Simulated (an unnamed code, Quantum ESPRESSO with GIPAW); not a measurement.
# Solid-state NMR of Sr2HN by GIPAW

Aim: the magnetic shielding tensor of every site in Sr2HN and the field gradients at its nuclei.

Calculated with Quantum ESPRESSO with GIPAW 8.0dev (patched build); DFT, PBEsol, plane-wave PAW (pslibrary 1.0.0 recipes), scalar-relativistic, GIPAW; a patched development version of the program.

### Step 1. The structure

It takes space group R-3m (No. 166, trigonal). The conventional cell has a = 3.813 Å, b = 3.813 Å, c = 18.907 Å, α = 90.00°, β = 90.00°, γ = 120.00°. Nearest to Sr lie 3 N at 2.58 Å and 3 H at 2.84 Å. Nearest to N lie 6 Sr at 2.58 Å. H has 6 Sr at 2.84 Å nearest. Farther neighbours and most contacts between anions are not listed.

Structure file:

```cif
data_structure
_symmetry_space_group_name_H-M 'P 1'
_symmetry_Int_Tables_number 1
_cell_length_a 6.6758
_cell_length_b 6.6758
_cell_length_c 6.6758
_cell_angle_alpha 33.192
_cell_angle_beta 33.192
_cell_angle_gamma 33.192
_cell_volume 79.37
loop_
_atom_site_label
_atom_site_type_symbol
_atom_site_fract_x
_atom_site_fract_y
_atom_site_fract_z
_atom_site_occupancy
Sr1 Sr 0.23823 0.23823 0.23823 1
Sr2 Sr 0.76177 0.76177 0.76177 1
N3 N 0.50000 0.50000 0.50000 1
H4 H 0.00000 0.00000 0.00000 1
```

The cell is a computed entry of the Materials Project; it need not be the form that is stable at ambient conditions.

This structure had its atoms relaxed beforehand (DFT, PBEsol, plane-wave PAW (pslibrary 1.0.0 recipes), Quantum ESPRESSO with GIPAW), starting from the database entry, since shieldings follow bond lengths closely.

### Step 2. Self-consistent run

First the ground state. The response equations take the occupied wavefunctions as exact, so conv_thr is set much tighter than for an energy. No empty states are asked for: the response is solved without them. The mesh has a spacing of 0.22 Å⁻¹ at most. The PAW files were made with ld1.x from the pslibrary 1.0.0 recipes, with GIPAW reconstruction switched on.

File scf.in:

```
&control
  calculation = 'scf'
  prefix = 'x'
  outdir = './tmp/'
  pseudo_dir = './'
/
&system
  ibrav = 0
  nat = 4
  ntyp = 3
  ecutwfc = 55
  ecutrho = 340
  nbnd = 13
/
&electrons
  conv_thr = 1.0d-10
  mixing_beta = 0.7
  electron_maxstep = 100
/
ATOMIC_SPECIES
  Sr 87.620 Sr.pbesol-spn-kjpaw_psl.1.0.0-gipaw.UPF
  N 14.007 N.pbesol-n-kjpaw_psl.1.0.0-gipaw.UPF
  H 1.008 H.pbesol-kjpaw_psl.1.0.0-gipaw.UPF
CELL_PARAMETERS angstrom
  1.90674884 1.10086196 6.30226100
  -1.90674884 1.10086196 6.30226100
  0.00000000 -2.20172392 6.30226100
ATOMIC_POSITIONS crystal
  Sr 0.23823199 0.23823199 0.23823199
  Sr 0.76176801 0.76176801 0.76176801
  N 0.50000000 0.50000000 0.50000000
  H 0.00000000 0.00000000 -0.00000000
K_POINTS automatic
  9 9 9 0 0 0
```

Launch:

```console
$ mpirun -np 4 pw.x -nk 4 -in scf.in > scf.out
```

What it wrote:

```text
[...]
as large as its charge; the limit is 4.5
     Functions over the limit replaced by smooth ones with the moment of the charge, as mend_augmentation asks: 2
     This moves results (see INPUT_PW). Waves and levels in the save fit builds from 8.0dev_s219 on
     using ibrav=0 with symmetry is DISCOURAGED, use correct ibrav instead

     bravais-lattice index     =            0
     lattice parameter (alat)  =      12.6154  a.u.
     unit-cell volume          =     535.6370 (a.u.)^3
     number of atoms/cell      =            4
     number of atomic types    =            3
     number of electrons       =        26.00
     number of Kohn-Sham states=           13
     kinetic-energy cutoff     =      55.0000  Ry
     charge density cutoff     =     340.0000  Ry
     scf convergence threshold =      1.0E-10
     mixing beta               =       0.7000
     number of iterations used =            8  plain     mixing
     Exchange-correlation= SLA-PW-PSX-PSC
                           (   1   4  10   8   0   0   0)
[...]
Sr               10.00    87.62000     Sr( 1.00)
     N                 5.00    14.00700     N ( 1.00)
     H                 1.00     1.00800     H ( 1.00)

     12 Sym. Ops., with inversion, found
[...]
number of k points=    85
[...]
Dense  grid:    56649 G-vectors     FFT dimensions: (  75,  75,  75)

     Smooth grid:    29463 G-vectors     FFT dimensions: (  60,  60,  60)

     Check: negative core charge=   -0.000003

     Initial potential from superposition of free atoms

     starting charge      25.9859, renormalised to      26.0000
     Starting wfcs are   21 randomized atomic wfcs

     Self-consistent Calculation

     iteration #  1     ecut=    55.00 Ry     beta= 0.70
     Davidson diagonalization with overlap
     ethr =  1.00E-02,  avg # of iterations =  2.0

     total energy              =    -540.94821078 Ry
     estimated scf accuracy    <       1.59288034 Ry

     iteration #  2     ecut=    55.00 Ry     beta= 0.70
     Davidson diagonalization with overlap
     ethr =  6.13E-03,  avg # of iterations =  7.5

     total energy              =    -540.35596317 Ry
     estimated scf accuracy    <      10.36209808 Ry

     iteration #  3     ecut=    55.00 Ry     beta= 0.70
     Davidson diagonalization with overlap
     ethr =  6.13E-03,  avg # of iterations =  5.7

     total energy              =    -541.84115356 Ry
     estimated scf accuracy    <       0.14256362 Ry

[...]
total energy              =    -541.88246408 Ry
[...]
iteration # 14     ecut=    55.00 Ry     beta= 0.70
     Davidson diagonalization with overlap
     ethr =  1.69E-11,  avg # of iterations =  2.2

     total energy              =    -541.88246408 Ry
     estimated scf accuracy    <          2.2E-09 Ry

     iteration # 15     ecut=    55.00 Ry     beta= 0.70
     Davidson diagonalization with overlap
     ethr =  8.55E-12,  avg # of iterations =  2.5

     End of self-consistent calculation
     [one-electron energies left out]

!    total energy              =    -541.88246408 Ry
     total all-electron energy =    -12821.029496 Ry
     estimated scf accuracy    <          3.7E-11 Ry

     The total energy is the sum of the following terms:
     one-electron contribution =     -40.76445062 Ry
     hartree contribution      =      31.84731388 Ry
     xc contribution           =     -42.90736178 Ry
     ewald contribution        =    -106.62862792 Ry
     one-center paw contrib.   =    -383.42933765 Ry

     convergence has been achieved in  15 iterations
[...]
JOB DONE.
```

It took 73 s on 4 MPI ranks of Arm Neoverse V1, shared host; peak memory 0.71 GiB; 4.9 min of CPU time.

It converged in 15 cycles to an estimated accuracy of 4e-11 Ry, on 85 irreducible k-points.

### Step 3. Magnetic response

A uniform field breaks periodicity, so gipaw.x applies it as a wave of small q and takes the limit. It solves for the first-order states, builds the induced current and gets the field at each nucleus by Biot–Savart; the PAW spheres add what the smooth waves miss near the nuclei. pawproj makes the reconstruction use the PAW data sets' own projectors.

File nmr.in:

```
&inputgipaw
  job = 'nmr'
  prefix = 'x'
  tmp_dir = './tmp/'
  restart_mode = 'from_scratch'
  verbosity = 'low'
  q_gipaw = 0.01
  spline_ps = .true.
  conv_threshold = 1.0d-14
  use_nmr_macroscopic_shape = .false.
  pawproj(1) = .true.
  pawproj(2) = .true.
  pawproj(3) = .true.
/
```

Launch:

```console
$ mpirun -np 4 gipaw.x -in nmr.in > nmr.out
```

What it wrote:

```text
[banner, memory and clock lines left out]
[a note of our patched build left out]

     Parallelizing q-star over 1 images

     IMPORTANT: XC functional enforced from input :
     Exchange-correlation= PBESOL
                           (   1   4  10   8   0   0   0)
     Any further DFT definition will be discarded
     Please, verify this is what you really want

     In N.pbesol-n-kjpaw_psl.1.0.0-gipaw.UPF the largest augmentation function (projectors 1 and 4, L = 1) is 9.4 times
     as large as its charge; the limit is 4.5
     Functions over the limit replaced by smooth ones with the moment of the charge, as in the saved run: 2

     Check: negative core charge=   -0.000003
[...]
projs nearly linearly dependent: l=0  n1,n2= 1, 2  s=  0.99265140
[...]
projs nearly linearly dependent: l=0  n1,n2= 1, 2  s=  0.99970544
[...]
WARNING: some symmetry operations do not permute x, y and z, so the susceptibility and the shape term are
     wrong: all shieldings move alike (in wurtzite BN nosym gave 13 and 6 ppm more at 3 and 6 points an axis).
     Run pw.x with nosym, and raise the mesh until the susceptibility stays

     alpha_pv=     67.2432 eV

     spline_ps is .false., expect some extrapolation errors

     q-space interpolation up to    66.00 Rydberg

     GIPAW job: nmr
     NMR macroscopic correction: no
[...]
Computing the magnetic susceptibility     isolve=0    ethr=  0.1000E-13
     Starting from scratch
     k-point #    1 of    85      pool #  1    cpu time:       1.0
[...]
End of magnetic susceptibility calculation

     f-sum rule (1st term):
           -28.9447          0.0000         -0.0000
            -0.0000        -28.9447         -0.0000
            -0.0000         -0.0000        -28.9527

     f-sum rule (2nd term):
            -0.2835         -0.0000         -0.0000
             0.0000         -0.2835         -0.0000
             0.0000         -0.0000         -0.2754

     f-sum rule (should be   -29.2279):
           -29.2282          0.0000         -0.0000
            -0.0000        -29.2282         -0.0000
            -0.0000         -0.0000        -29.2282

[... susceptibilities left out ...]
     Contributions to the NMR chemical shifts: -------------------------------

     Macroscopic shape contribution in ppm:                    0.00
             0.0000          0.0000          0.0000
             0.0000          0.0000          0.0000
             0.0000          0.0000          0.0000

     Core contribution in ppm:

     Atom  1  Sr  pos: ( -0.000000 -0.000000  0.674707)  core sigma:        3439.71
     Atom  2  Sr  pos: ( -0.000000  0.000000  2.157437)  core sigma:        3439.71
     Atom  3  N   pos: (  0.000000  0.000000  1.416072)  core sigma:         235.22
     Atom  4  H   pos: (  0.000000  0.000000  0.000000)  core sigma:           0.00

     Bare contribution in ppm:

     Atom  1  Sr  pos: ( -0.000000 -0.000000  0.674707)  bare sigma:          65.79
[...]
Atom  2  Sr  pos: ( -0.000000  0.000000  2.157437)  bare sigma:          65.79
[...]
Atom  3  N   pos: (  0.000000  0.000000  1.416072)  bare sigma:        -250.98
[...]
Atom  4  H   pos: (  0.000000  0.000000  0.000000)  bare sigma:          23.43
[...]
Diamagnetic contribution in ppm:

     Atom  1  Sr  pos: ( -0.000000 -0.000000  0.674707)  dia sigma:         -26.29
[...]
Atom  2  Sr  pos: ( -0.000000  0.000000  2.157437)  dia sigma:         -26.29
[...]
Atom  3  N   pos: (  0.000000  0.000000  1.416072)  dia sigma:           5.67
[...]
Atom  4  H   pos: (  0.000000  0.000000  0.000000)  dia sigma:           0.86
[...]
Paramagnetic contribution in ppm:

     Atom  1  Sr  pos: ( -0.000000 -0.000000  0.674707)  para sigma:       -1956.12
[...]
Atom  2  Sr  pos: ( -0.000000  0.000000  2.157437)  para sigma:       -1956.12
[...]
Atom  3  N   pos: (  0.000000  0.000000  1.416072)  para sigma:        -430.33
[...]
Atom  4  H   pos: (  0.000000  0.000000  0.000000)  para sigma:           0.00
[...]
Paramagnetic US occ-occ contribution in ppm:

     Atom  1  Sr  pos: ( -0.000000 -0.000000  0.674707)  para_oo sigma:          -3.77
[...]
Atom  2  Sr  pos: ( -0.000000  0.000000  2.157437)  para_oo sigma:          -3.77
[...]
Atom  3  N   pos: (  0.000000  0.000000  1.416072)  para_oo sigma:           0.09
[...]
Atom  4  H   pos: (  0.000000  0.000000  0.000000)  para_oo sigma:           0.00
[...]
Paramagnetic US L_R Q_R contribution in ppm:

     Atom  1  Sr  pos: ( -0.000000 -0.000000  0.674707)  para_lq sigma:         819.86
[...]
Atom  2  Sr  pos: ( -0.000000  0.000000  2.157437)  para_lq sigma:         819.86
[...]
Atom  3  N   pos: (  0.000000  0.000000  1.416072)  para_lq sigma:         -61.06
[...]
Atom  4  H   pos: (  0.000000  0.000000  0.000000)  para_lq sigma:           0.00
[...]
Total NMR chemical shifts in ppm: ---------------------------------------
     (adopting the Simpson convention for anisotropy and asymmetry)-----------

     Atom  1  Sr  pos: ( -0.000000 -0.000000  0.674707)  Total sigma:        2339.18
          2378.3176          0.0000         -0.0000
             0.0000       2378.3176          0.0000
            -0.0000          0.0000       2260.8952

     Sr      1    anisotropy:   -117.42    eta:    0.0000
[...]
Atom  2  Sr  pos: ( -0.000000  0.000000  2.157437)  Total sigma:        2339.18
[... its tensor is left out ...]
     Atom  3  N   pos: (  0.000000  0.000000  1.416072)  Total sigma:        -501.38
          -486.5324          0.0000         -0.0000
             0.0000       -486.5324          0.0000
             0.0000          0.0000       -531.0648

     N       3    anisotropy:    -44.53    eta:    0.0000
[...]
Atom  4  H   pos: (  0.000000  0.000000  0.000000)  Total sigma:          24.29
            24.8534         -0.0000          0.0000
            -0.0000         24.8534          0.0000
             0.0000          0.0000         23.1656

     H       4    anisotropy:     -1.69    eta:    0.0000
[...]
```

Wall time 23 min (4 MPI ranks); peak memory 0.52 GiB.

The f-sum rule is met to 3.0e-4 of 29.2 (0.001 %). Converged shieldings require that this miss be small, but a small miss does not prove them. gipaw.x warns that with these symmetry operations the susceptibility and the shape term are unreliable; the other terms are not touched. This build smooths some augmentation functions of the files as it reads them, which, it says, moves results; by how much was not measured here.

From the symmetric part of each tensor, with principal values σ11 ≤ σ22 ≤ σ33: σ_iso is their mean, the span is σ33 − σ11 and the skew 3(σ_iso − σ22)/span. (gipaw.x prints an anisotropy in another convention.)

| site | atom no. | atoms in cell | σ_iso (ppm) | span (ppm) | skew |
| --- | --- | --- | --- | --- | --- |
| Sr | 1 | 2 | 2339 | 117 | -1.00 |
| N | 3 | 1 | -501.4 | 44.5 | -1.00 |
| H | 4 | 1 | 24.29 | 1.69 | -1.00 |

The macroscopic shape term is switched off. For a spherical sample the valence susceptibility of this run would add about 1 ppm to every site, a rough estimate, since the susceptibility converges slowly and lacks part of the PAW terms, above all in hexagonal and trigonal cells. Differences within the crystal don't depend on it, but shieldings of different compounds can't be compared to better than a few ppm without it.

An axis of order three or more runs through Sr, N and H, so two principal values coincide and the skew is ±1. In this run the largest span among the lighter atoms is that of N (site symmetry -3m), with principal values -531.1, -486.5 and -486.5 ppm.

[end of part 1 of 2]

[Banner, clock, file and message-heading lines were taken out of the pw.x and gipaw.x logs.]

[Logs are printed without paths, hosts, clocks, repeated set-up lines and the standing remarks that a program may print on its own settings, such as how far it seeks lower states.]

[Hosts, paths, dates, database ids (printed as entryN), source tags and the programs' standing remarks are cut or masked in the printed files.]

[Where no reference line passes its bar on scatter, no shift is given, so a measured shift of this compound may stand uncompared.]
